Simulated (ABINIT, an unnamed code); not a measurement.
# A GW chain in ABINIT: KI (Pm-3m), part 3 of 3

How does a plane-wave GW calculation on KI (Pm-3m) run from the first input to the gap?

ABINIT 10.8.3.22 (patched build); LDA and many-body steps on it, plane waves. Known limits of the many-body steps: not at the basis limit; no spin-orbit coupling; coarse k mesh.

So far. Step 4 (Empty states on the mesh, 2×2×2 mesh, 50 bands): On this mesh the gap is 2.984 eV. Step 5 (Screening, 2×2×2 mesh, 46 bands, screening to 98 eV): Local fields lower ε∞ by 17 %. On a Γ-centred mesh this coarse the value itself is usually too large, while a short band sum pulls it down.

## (6) Self-energy, 2×2×2 mesh, 46 bands, screening to 98 eV

The self-energy is evaluated for the states that the input lists, and the levels follow from it, in one-shot runs by the linearised quasiparticle equation.

This step: G0W0 on LDA, plane waves, norm-conserving pseudopotentials.

run.abi

```
acell 3*1.0 Angstrom
rprim 
  4.291196660000 0.000000000000 0.000000000000
  0.000000000000 4.291196660000 0.000000000000
  0.000000000000 0.000000000000 4.291196660000
ntypat 2
znucl 19 53
natom 2
typat 1 2
xred 
  0.000000000000 0.000000000000 0.000000000000
  0.500000000000 0.500000000000 0.500000000000
pp_dirpath "pseudos"
pseudos "K.upf, I.upf"
ecut 32
ngkpt 2 2 2
nshiftk 1
shiftk 0 0 0
kptopt 1
chksymbreak 0
istwfk *1
occopt 1
irdwfk 1
optdriver 4
nband 46
gwcalctyp 0
ecutsigx 32
symsigma 1
nkptgw 2
kptgw 
  0.5000000000 0.5000000000 0.0000000000
  0.0000000000 0.0000000000 0.0000000000
bdgw 
  6 10
  6 11
ecuteps 3.6
irdscr 1
ppmodel 1
indata_prefix "in"
outdata_prefix "out"
tmpdata_prefix "tmp"
```

Started as:

```sh
$ abinit run.abi > log
```

Numbers of over 12 decimals in the logs are rounded to 6 here.

What it wrote:

```text
.Version 10.8.3.22 of ABINIT. v10.8.2 released Aug 2026.

 Symmetries : space group Pm -3 m (#221); Bravais cP (primitive cubic)
[... echo of the input left out ...]
== DATASET  1 ==================================================================
-   mpi_nproc: 1, omp_nthreads: -1 (-1 if OMP is not activated)

--- !DatasetInfo
iteration_state: {dtset: 1, }
dimensions: {natom: 2, nkpt: 4, mband: 46, nsppol: 1, nspinor: 1, nspden: 1, mpw: 4636, }
cutoff_energies: {ecut:  32.0, pawecutdg:  -1.0, }
electrons: {nelect:   1.60000000E+01, charge:   0.00000000E+00, occopt:   1.00000000E+00, tsmear:   1.00000000E-02, }

 SIGMA: Calculation of the GW corrections

 Based on a program developped by R.W. Godby, V. Olevano, G. Onida, and L. Reining.
 Incorporated in ABINIT by V. Olevano, G.-M. Rignanese, and M. Torrent.
.Using double precision arithmetic ; gwpc =  8

[... cell and pseudopotentials left out ...]
--------------------------------------------------------------------------------

 ==== K-mesh for the wavefunctions ====
 Number of points in the irreducible wedge :     4
[... list of points left out ...]
 Together with 48 symmetry operations and time-reversal symmetry
 yields     8 points in the full Brillouin Zone.

 ==== Q-mesh for screening function ====
 Number of points in the irreducible wedge :     4
[... list of points left out ...]
 Together with 48 symmetry operations and time-reversal symmetry
 yields     8 points in the full Brillouin Zone.

 vcoul_init : cutoff-mode = AUXILIARY_FUNCTION
 q-points for optical limit:   1
     1)      0.000010    0.000020    0.000030
 setmesh: FFT mesh size selected  =    45x   45x   45
          total number of points  =        91125

 Number of electrons calculated from density =   16.0000; Expected =   16.0000
 average of density, n =  0.030005
 r_s =    1.9964
 omega_plasma =   16.7090 [eV]

 === KS Band Gaps ===
  >>>> For spin  1
   Minimum direct gap =   3.3522 [eV], located at k-point      :   0.0000  0.0000  0.0000
   Fundamental gap    =   2.9838 [eV], Top of valence bands at :   0.5000  0.5000  0.0000
                                       Bottom of conduction at :   0.0000  0.0000  0.0000
 SIGMA fundamental parameters:
 PLASMON POLE MODEL  1
 number of plane-waves for SigmaX                 4625
 number of plane-waves for SigmaC and W            171
 number of plane-waves for wavefunctions          4625
 number of bands                                    46
 number of independent spin polarizations            1
 number of spinorial components                      1
 number of k-points in IBZ                           4
 number of q-points in IBZ                           4
 number of symmetry operations                      48
 number of k-points in BZ                            8
 number of q-points in BZ                            8
 number of frequencies for dSigma/dE                 9
 frequency step for dSigma/dE [eV]                0.25
 number of omega for Sigma on real axis              0
 max omega for Sigma on real axis  [eV]           0.00
 zcut for avoiding poles [eV]                     0.10

 EPSILON^-1 parameters (SCR file):
 dimension of the eps^-1 matrix on file            171
 dimension of the eps^-1 matrix used               171
 number of plane-waves for wavefunctions          4625
 number of bands                                    46
 number of q-points in IBZ                           4
 number of frequencies                               2
 number of real frequencies                          1
 number of imag frequencies                          1

 matrix elements of self-energy operator (all in [eV])

 Perturbative Calculation

--- !SelfEnergy_ee
iteration_state: {dtset: 1, }
kpoint     : [   0.500,    0.500,    0.000, ]
spin       : 1
KS_gap     :    3.663
QP_gap     :    5.502
Delta_QP_KS:    1.840
data: !SigmaeeData |
     Band     E0 <VxcDFT>   SigX SigC(E0)      Z dSigC/dE  Sig(E)    E-E0       E
        6  -0.429 -10.326 -13.514   2.080   0.777  -0.286 -11.187  -0.861  -1.289
        7  -0.429 -10.326 -13.514   2.080   0.777  -0.286 -11.187  -0.861  -1.289
        8   1.313 -11.349 -14.380   2.162   0.807  -0.240 -12.050  -0.701   0.611
        9   4.976  -7.412  -3.047  -3.002   0.835  -0.197  -6.274   1.138   6.114
       10   6.804  -8.569  -3.617  -3.040   0.833  -0.201  -6.977   1.592   8.396

--- !SelfEnergy_ee
iteration_state: {dtset: 1, }
kpoint     : [   0.000,    0.000,    0.000, ]
spin       : 1
KS_gap     :    3.352
QP_gap     :    5.267
Delta_QP_KS:    1.915
data: !SigmaeeData |
     Band     E0 <VxcDFT>   SigX SigC(E0)      Z dSigC/dE  Sig(E)    E-E0       E
        6   0.944 -11.106 -14.169   2.135   0.806  -0.240 -11.855  -0.749   0.196
        7   0.944 -11.106 -14.169   2.135   0.806  -0.240 -11.855  -0.749   0.196
        8   0.944 -11.106 -14.169   2.135   0.806  -0.240 -11.855  -0.749   0.196
        9   4.297  -7.545  -3.043  -3.106   0.836  -0.197  -6.379   1.166   5.463
       10   5.876  -7.801  -3.166  -3.009   0.834  -0.198  -6.444   1.357   7.232
       11   5.876  -7.801  -3.166  -3.009   0.834  -0.198  -6.444   1.357   7.232

== END DATASET(S) ==============================================================
================================================================================

 -outvars: echo values of variables after computation  --------
           etotal      0.0000000000E+00
            nband          46
             nkpt           4
          spgroup         221
 [... the other variables as echoed above ...]

 Calculation completed.
```

This step gave:

* G0W0 gap on the points computed: 4.852 eV
* starting gap on the mesh: 2.984 eV
* k of the valence top: 0.5, 0.5, 0
* k of the conduction bottom: 0, 0, 0
* Z at the valence top: 0.807
* Z at the conduction bottom: 0.836
* least direct G0W0 gap on the computed points: 5.267 eV

The gap on the mesh goes from 2.98 eV to 4.85 eV, a correction of +1.87 eV.

Limits: finite bands, cutoff and mesh; no spin-orbit coupling; coarse k mesh. v1 is the top filled band, c1 the lowest empty one. Levels before and after the correction, in eV, zero at the valence-band top of each column:

```tsv
	conduction bottom	valence top
Kohn-Sham	2.98	0.00
G0W0	4.85	0.00
```

```tsv
	level	energy (eV)
Kohn-Sham	(0.5 0.5 0) v3-v2	-1.742
Kohn-Sham	(0.5 0.5 0) v1	0.000
Kohn-Sham	(0.5 0.5 0) c1	3.663
Kohn-Sham	(0.5 0.5 0) c2	5.491
Kohn-Sham	Γ v3-v1	-0.368
Kohn-Sham	Γ c1	2.984
Kohn-Sham	Γ c2-c3	4.563
G0W0	(0.5 0.5 0) v3-v2	-1.900
G0W0	(0.5 0.5 0) v1	0.000
G0W0	(0.5 0.5 0) c1	5.503
G0W0	(0.5 0.5 0) c2	7.785
G0W0	Γ v3-v1	-0.415
G0W0	Γ c1	4.852
G0W0	Γ c2-c3	6.621
```

## (8) Results

| Property | Result |
| --- | --- |
| LDA gap | 2.98 eV, indirect |
| G0W0 gap on the mesh | 4.85 eV |
| GW settings | 2×2×2 mesh, 46 bands, screening to 98 eV, Godby-Needs plasmon pole |
| known limits | not at the basis limit; no spin-orbit coupling; coarse k mesh |

G0W0 moves the gap on the mesh from 2.98 eV to 4.85 eV (+1.87 eV), with Z of 0.81 and 0.84 at the edges. Local fields lower the RPA ε∞ on this mesh from 5.47 to 4.53; a Γ-centred mesh this coarse tends to raise both, most where the direct gap is narrow, while a short band sum lowers them. Only 2 of the mesh's irreducible points were corrected, so a valley elsewhere could overtake. The dearest step here is «bands along the symmetry lines». Bands and cutoff are finite, so the gap is not at the basis limit. The miss can reach some tenths of an eV and take either sign; the mesh is an error of its own. In the G0W0 run levels were corrected at 2 k points alone, so a gap called «on the mesh» is the least over those, and an edge elsewhere would be missed. The 2×2×2 mesh is coarse for this cell, which bears on the long-range parts of exchange and screening. The many-body steps are scalar-relativistic: spin-orbit coupling is not in them.

[Paths, hosts, dates, memory and timing lines, banners, echoed tables and standing remarks are left out of the program output.]

[Logs are printed without paths, hosts, clocks, repeated set-up lines and the standing remarks that a program may print on its own settings, such as how far it seeks lower states.]

[Runs of the session that timed out or met a known fault of the program may be left out.]

[Hosts, paths, dates, database ids (printed as entryN), source tags and the programs' standing remarks are cut or masked in the printed files.]

[G0W0 gaps are taken among the corrected bands and points alone; a level outside them can change the order at an edge.]

[Where the unnamed code stands beside ABINIT at settings called matched, ABINIT's density can come from a denser mesh and the files from another edition; pairs whose starting gaps differed by over 0.03 eV were left out, so agreement reads better than it is.]
